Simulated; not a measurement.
# Phonons of NbAgO3 (Pm-3m) against volume

Wanted: mode Grüneisen parameters of NbAgO3 (Pm-3m).

Program: an electronic-structure code. Level of theory: DFT PBEsol, scalar-relativistic, plane waves, PAW; PAW set soft_1. Results are calculated unless marked as measured.

Most raw output is cut from this account.

## 1. Starting point

It takes space group Pm-3m (No. 221, cubic). The conventional cell has a = 3.950 Å, b = 3.950 Å, c = 3.950 Å, α = 90.00°, β = 90.00°, γ = 90.00°. Nb has 6 O at 1.98 Å nearest. Nearest to Ag lie 12 O at 2.79 Å. Nearest to O lie 2 Nb at 1.98 Å. Farther neighbours and most contacts between anions are not listed.

## 2. The dispersion

The cell comes from relaxations at this level that are not shown. Stability and thermal properties need the whole zone. Linear response on a 4×4×4 q mesh gives force constants as far as a supercell of that size would, and the tensors from the zone-centre run are typed in so that the long-range dipole term is interpolated apart.

Input file input.yaml:

```yaml
crystal:
  lattice:
    - [3.9502618676, 0.0, 0.0]
    - [0.0, 3.9502618676, 0.0]
    - [0.0, 0.0, 3.9502618676]
  atoms:
    - { symbol: Nb, position: [0.0, 0.0, 0.0] }
    - { symbol: Ag, position: [0.5, 0.5, 0.5] }
    - { symbol: O, position: [0.5, 0.0, 0.0] }
    - { symbol: O, position: [0.0, 0.5, 0.0] }
    - { symbol: O, position: [0.0, 0.0, 0.5] }
kpoints:
  mp_grid: { grid: [8, 8, 8] }
hamiltonian:
  xc: pbesol
  pseudopotentials: { kind: paw, paw: { folder: soft_1 }, xc_functional: pbe }
scf:
  occupations: { method: fixed }
output:
  eigenvalues: true
phonons:
  method: dfpt
  qmesh: [4, 4, 4]
  temperatures: { t_max: 1000, t_step: 50 }
  qpath:
    path:
      - [[0.0, 0.0, 0.0], [0.0, 0.5, 0.0], [0.5, 0.5, 0.0], [0.0, 0.0, 0.0], [0.5, 0.5, 0.5], [0.0, 0.5, 0.0]]
      - [[0.5, 0.5, 0.5], [0.5, 0.5, 0.0]]
    npoints: 10
  non_analytic_term:
    high_frequency_dielectric_tensor: [[7.9058, 0.0, 0.0], [0.0, 7.9058, 0.0], [0.0, 0.0, 7.9058]]
    born_effective_charges:
      - { species: Nb, tensor: [[9.7984, 0.0, 0.0], [0.0, 9.7984, 0.0], [0.0, 0.0, 9.7984]] }
      - { species: Ag, tensor: [[1.5883, 0.0, 0.0], [0.0, 1.5883, 0.0], [0.0, 0.0, 1.5883]] }
      - { species: O, tensor: [[-7.6545, 0.0, 0.0], [0.0, -1.8661, 0.0], [0.0, 0.0, -1.8661]] }
      - { species: O, tensor: [[-1.8661, 0.0, 0.0], [0.0, -7.6545, 0.0], [0.0, 0.0, -1.8661]] }
      - { species: O, tensor: [[-1.8661, 0.0, 0.0], [0.0, -1.8661, 0.0], [0.0, 0.0, -7.6545]] }
    source: "zone-centre run at this cell"
```

Command:

```console
$ dft run input.yaml --threads 4 --pin off --max-ram 10240MiB --backend cpu --events-out ev --progress --plain --runs-dir out
```

It took 12 min on 4 threads of Arm Neoverse V2, shared host; peak memory 2.3 GiB; 47 min of CPU time.

Numbers from this step:

- gap on the k-mesh: 1.403 eV
- volume per atom: 12.33 Å³
- sum-rule residual before enforcement: 3.40e-4 eV/Å²
- lowest frequency on the path: -179.2 cm⁻¹
- point group: m-3m
- highest frequency on the path or at a solved wavevector: 923.8 cm⁻¹
- highest optical mode at the zone centre (no LO-TO term): 499 cm⁻¹
- lowest optical zone-centre mode: -179.2 cm⁻¹
- lowest mode on the q mesh (acoustic modes at Γ apart): -179.2 cm⁻¹

Frequencies (cm⁻¹) solved at each irreducible wavevector; negative means imaginary. Frequencies by wavevector, by row:

```csv
q in reciprocal lattice units,star,mode 1,mode 2,mode 3,mode 4,mode 13,mode 14,mode 15
0 0 0,1,-179.2,-179.2,-179.2,0,499,499,499
0 0 0.25,6,-138.8,-138.8,34.1,34.1,492,492,811.2
0 0 -0.5,3,-122.5,-122.5,41.5,41.5,482.2,482.2,825.6
0 0.25 0.25,12,-95.8,-35.5,34.9,43,483.9,533.9,842
0 0.25 -0.5,12,-88.7,-76.8,41.6,42.3,472.6,534.5,859.5
0 -0.5 -0.5,3,-162.3,-85.6,40.8,40.8,459.3,538.8,884.3
0.25 0.25 0.25,8,-46.4,33.7,33.7,42,519.9,519.9,869.2
0.25 0.25 -0.5,12,-92.8,21.3,40.3,42,506.1,524,886.5
0.25 -0.5 -0.5,6,-159.1,-35.8,-35.8,44.7,497.4,516.7,906.5
-0.5 -0.5 -0.5,1,-155.9,-155.9,-155.9,48.5,492.6,492.6,923.8
```

Symmetry leaves 10 wavevectors to solve. The lowest mode among them, the acoustic zeros apart, lies at Γ and is imaginary, 179.2i cm⁻¹, so the energy falls along it.

## 3. Relaxing at another volume, volume ratio 0.97

The volume is scaled by 0.97 and held; symmetry leaves nothing to relax, so this is a single point. The modes can then be followed against volume.

input.yaml, the sections that differ from step 2:

```yaml
crystal:
  lattice:
    - [3.9103575043, 0.0, 0.0]
    - [0.0, 3.9103575043, 0.0]
    - [0.0, 0.0, 3.9103575043]
  atoms:
    - { symbol: Nb, position: [0.0, 0.0, 0.0] }
    - { symbol: Ag, position: [0.5, 0.5, 0.5] }
    - { symbol: O, position: [0.5, 0.0, 0.0] }
    - { symbol: O, position: [0.0, 0.5, 0.0] }
    - { symbol: O, position: [0.0, 0.0, 0.5] }
output:
  forces: true
  stress: true
  eigenvalues: true
# kpoints, hamiltonian, scf: as in step 2
# phonons: removed
```

Run time: 0.95 s. Hardware: 4 threads; peak memory 0.38 GiB.

Numbers from this step:

- pressure: 6.800 GPa
- gap on the k-mesh: 1.440 eV
- volume per atom: 11.96 Å³
- direct gap on mesh: 1.600 eV

At this level the gap is 1.44 eV on the k-mesh of the self-consistent run, which can miss the band edges.

## 4. Phonons at the other volume, volume ratio 0.97

The phonons are repeated at this volume on the same k and q meshes.

Changes to input.yaml since step 3:

```diff
@@ -19,4 +19,13 @@
 output:
-  forces: true
-  stress: true
   eigenvalues: true
+phonons:
+  method: dfpt
+  dielectric: true
+  rigid_motions: translations
+  qmesh: [4, 4, 4]
+  temperatures: { t_max: 1000, t_step: 50 }
+  qpath:
+    path:
+      - [[0.0, 0.0, 0.0], [0.0, 0.5, 0.0], [0.5, 0.5, 0.0], [0.0, 0.0, 0.0], [0.5, 0.5, 0.5], [0.0, 0.5, 0.0]]
+      - [[0.5, 0.5, 0.5], [0.5, 0.5, 0.0]]
+    npoints: 10
```

Wall time 13 min (4 threads); peak memory 2.3 GiB.

Numbers from this step:

| Property | Result |
| --- | --- |
| sum-rule residual before enforcement | 4.55e-4 eV/Å² |
| miss of the charge sum rule | 0.002745 e |
| estimated error of the dielectric tensor | 0.02372 |
| estimated error of the Born charges | 0.04190 e |
| lowest frequency on the path | -186.3 cm⁻¹ |
| highest frequency on the path or at a solved wavevector | 970.4 cm⁻¹ |
| highest optical mode at the zone centre (no LO-TO term) | 544.8 cm⁻¹ |
| lowest optical zone-centre mode | -160.2 cm⁻¹ |
| mean high-frequency dielectric constant | 7.787 |
| largest Born charge (third of the trace) | 9.729 e |
| top of the zone-centre spectrum with the field | 833.3 cm⁻¹ |
| lowest mode on the q mesh (acoustic modes at Γ apart) | -186.3 cm⁻¹ |

Frequencies (cm⁻¹) solved at each irreducible wavevector; negative means imaginary. Frequencies by wavevector, by row:

```csv
q in reciprocal lattice units,star,mode 1,mode 2,mode 3,mode 4,mode 13,mode 14,mode 15
0 0 0,1,-160.2,-160.2,-160.2,0,544.8,544.8,544.8
0 0 0.25,6,-124.2,-124.2,23.9,23.9,540.9,540.9,858.2
0 0 -0.5,3,-112.3,-112.3,33.9,33.9,535.2,535.2,871.8
0 0.25 0.25,12,-91.8,-80.6,46.2,51.3,536.1,587.5,888.9
0 0.25 -0.5,12,-116.2,-75.8,51,51,529.3,591.1,905.9
0 -0.5 -0.5,3,-186.3,-74.2,50.9,50.9,521.6,598,930.6
0.25 0.25 0.25,8,-100.5,-58.6,-58.6,50,574.9,574.9,916.1
0.25 0.25 -0.5,12,-128.5,-71,-42.2,50.8,563.1,582.3,933.1
0.25 -0.5 -0.5,6,-183.4,-88.5,-88.5,54,557.3,577.4,953
-0.5 -0.5 -0.5,1,-180.5,-180.5,-180.5,57.3,555.2,555.2,970.4
```

The highest optical mode at the zone centre (no LO-TO term) is 544.8 cm⁻¹, +45.8 cm⁻¹ against the base run.

## 5. Relaxing at another volume, volume ratio 1.03

The volume is scaled by 1.03 and held; symmetry leaves nothing to relax, so this is a single point. The modes can then be followed against volume.

input.yaml, the sections that differ from step 4:

```yaml
crystal:
  lattice:
    - [3.989375915, 0.0, 0.0]
    - [0.0, 3.989375915, 0.0]
    - [0.0, 0.0, 3.989375915]
  atoms:
    - { symbol: Nb, position: [0.0, 0.0, 0.0] }
    - { symbol: Ag, position: [0.5, 0.5, 0.5] }
    - { symbol: O, position: [0.5, 0.0, 0.0] }
    - { symbol: O, position: [0.0, 0.5, 0.0] }
    - { symbol: O, position: [0.0, 0.0, 0.5] }
output:
  forces: true
  stress: true
  eigenvalues: true
# kpoints, hamiltonian, scf: as in step 4
# phonons: removed
```

Wall time 1 s (4 threads); peak memory 0.39 GiB.

Numbers from this step:

```
pressure           : -5.781 GPa
gap on the k-mesh  : 1.366 eV
volume per atom    : 12.70 Å³
direct gap on mesh : 1.558 eV
```

The run ends at a pressure of -5.78 GPa.

## 6. Phonons at the other volume, volume ratio 1.03

Changes to input.yaml since step 5:

```diff
@@ -19,4 +19,13 @@
 output:
-  forces: true
-  stress: true
   eigenvalues: true
+phonons:
+  method: dfpt
+  dielectric: true
+  rigid_motions: translations
+  qmesh: [4, 4, 4]
+  temperatures: { t_max: 1000, t_step: 50 }
+  qpath:
+    path:
+      - [[0.0, 0.0, 0.0], [0.0, 0.5, 0.0], [0.5, 0.5, 0.0], [0.0, 0.0, 0.0], [0.5, 0.5, 0.5], [0.0, 0.5, 0.0]]
+      - [[0.5, 0.5, 0.5], [0.5, 0.5, 0.0]]
+    npoints: 10
```

Wall time 13 min (4 threads); peak memory 2.3 GiB; 51 min of CPU time.

Numbers from this step:

```yaml
sum_rule_residual_before_enforcement: 2.97e-4 eV/Å²
miss_of_the_charge_sum_rule: 0.003547 e
estimated_error_of_the_dielectric_tensor: 0.02480
estimated_error_of_the_born_charges: 0.04365 e
lowest_frequency_on_the_path: -210.9 cm⁻¹
highest_frequency_on_the_path_or_at_a_solved_wavevector: 879.6 cm⁻¹
highest_optical_mode_at_the_zone_centre_no_lo_to_term: 460.6 cm⁻¹
lowest_optical_zone_centre_mode: -210.9 cm⁻¹
mean_high_frequency_dielectric_constant: 8.006
largest_born_charge_third_of_the_trace: 9.830 e
top_of_the_zone_centre_spectrum_with_the_field: 740.0 cm⁻¹
lowest_mode_on_the_q_mesh_acoustic_modes_at_gamma_apart: -210.9 cm⁻¹
```

Frequencies (cm⁻¹) solved at each irreducible wavevector; negative means imaginary. Frequencies by wavevector, by row:

```csv
q in reciprocal lattice units,star,mode 1,mode 2,mode 3,mode 4,mode 13,mode 14,mode 15
0 0 0,1,-210.9,-210.9,-210.9,0,460.6,460.6,460.6
0 0 0.25,6,-171.5,-171.5,31.5,31.5,450.4,450.4,766.3
0 0 -0.5,3,-151.9,-151.9,31.6,31.6,435.6,435.6,781.7
0 0.25 0.25,12,-127.6,14.2,33.3,40.1,438.6,484.7,797.2
0 0.25 -0.5,12,-115.2,20.4,31.5,32.8,421.2,480.7,815.4
0 -0.5 -0.5,3,-137.9,-108.2,29.4,29.4,398.7,479.8,840.2
0.25 0.25 0.25,8,24.4,24.4,31.7,67.3,469.4,469.4,824.5
0.25 0.25 -0.5,12,-42.3,27.4,32,35.9,452.5,467.7,842.2
0.25 -0.5 -0.5,6,-134.2,34.2,34.2,36.8,439.3,455.6,862.2
-0.5 -0.5 -0.5,1,-130.6,-130.6,-130.6,39,429,429,879.6
```

The highest optical mode at the zone centre (no LO-TO term) is 460.6 cm⁻¹, -38.4 cm⁻¹ against the base run.

## 7. Grüneisen parameters

The Grüneisen parameter of a mode is minus the logarithmic change of its frequency with volume, −d ln ω / d ln V; weighted by heat capacity it gives the expansion.

Numbers from this step:

```
bulk modulus : 209.6 GPa
```

Phonon branches along the path, in cm⁻¹:

```csv
point,branch 1,branch 2,branch 3,branch 4,branch 12,branch 13,branch 14,branch 15
Γ,-179,-179,0,0,344,499,499,787
halfway,-139,-139,34,34,373,492,492,811
X,-122,-122,42,42,410,482,482,826
halfway,-89,-77,42,42,399,473,534,860
M,-162,-86,41,41,383,459,539,884
halfway,-96,-36,35,43,375,484,534,842
Γ,-179,-179,0,0,344,499,499,787
halfway,-46,34,34,42,373,520,520,869
R,-156,-156,-156,48,370,493,493,924
halfway,-93,21,40,42,390,506,524,886
X,-122,-122,42,42,410,482,482,826
jump to R,-156,-156,-156,48,370,493,493,924
halfway,-159,-36,-36,45,377,497,517,906
M,-162,-86,41,41,383,459,539,884
```

The same for volume x 0.97:

```csv
point,branch 1,branch 2,branch 3,branch 4,branch 12,branch 13,branch 14,branch 15
Γ,-160,-160,0,0,335,545,545,833
X,-112,-112,34,34,411,535,535,872
M,-186,-74,51,51,385,522,598,931
Γ,-160,-160,0,0,335,545,545,833
R,-180,-180,-180,57,371,555,555,970
X,-112,-112,34,34,411,535,535,872
R,-180,-180,-180,57,371,555,555,970
M,-186,-74,51,51,385,522,598,931
```

The same for volume x 1.03:

```csv
point,branch 1,branch 2,branch 3,branch 4,branch 12,branch 13,branch 14,branch 15
Γ,-211,-211,0,0,351,461,461,740
X,-152,-152,32,32,409,436,436,782
M,-138,-108,29,29,381,399,480,840
Γ,-211,-211,0,0,351,461,461,740
R,-131,-131,-131,39,369,429,429,880
X,-152,-152,32,32,409,436,436,782
R,-131,-131,-131,39,369,429,429,880
M,-138,-108,29,29,381,399,480,840
```

## 8. Results

```yaml
bulk_modulus: 210 GPa
gap_deformation_potential: -1.23 eV
```

No expansion is given, because modes are imaginary at one volume or more. Without the field, the highest optical mode at Γ goes from 545 to 461 cm⁻¹ as the cell grows, a Grüneisen parameter of 2.80. Branches are matched by rank, so values near crossings are rough. The PAW files were made for PBE and serve the other functionals too.

[Logs are printed without paths, hosts, clocks, repeated set-up lines and the standing remarks that a program may print on its own settings, such as how far it seeks lower states.]

[Hosts, paths, dates, database ids (printed as entryN), source tags and the programs' standing remarks are cut or masked in the printed files.]
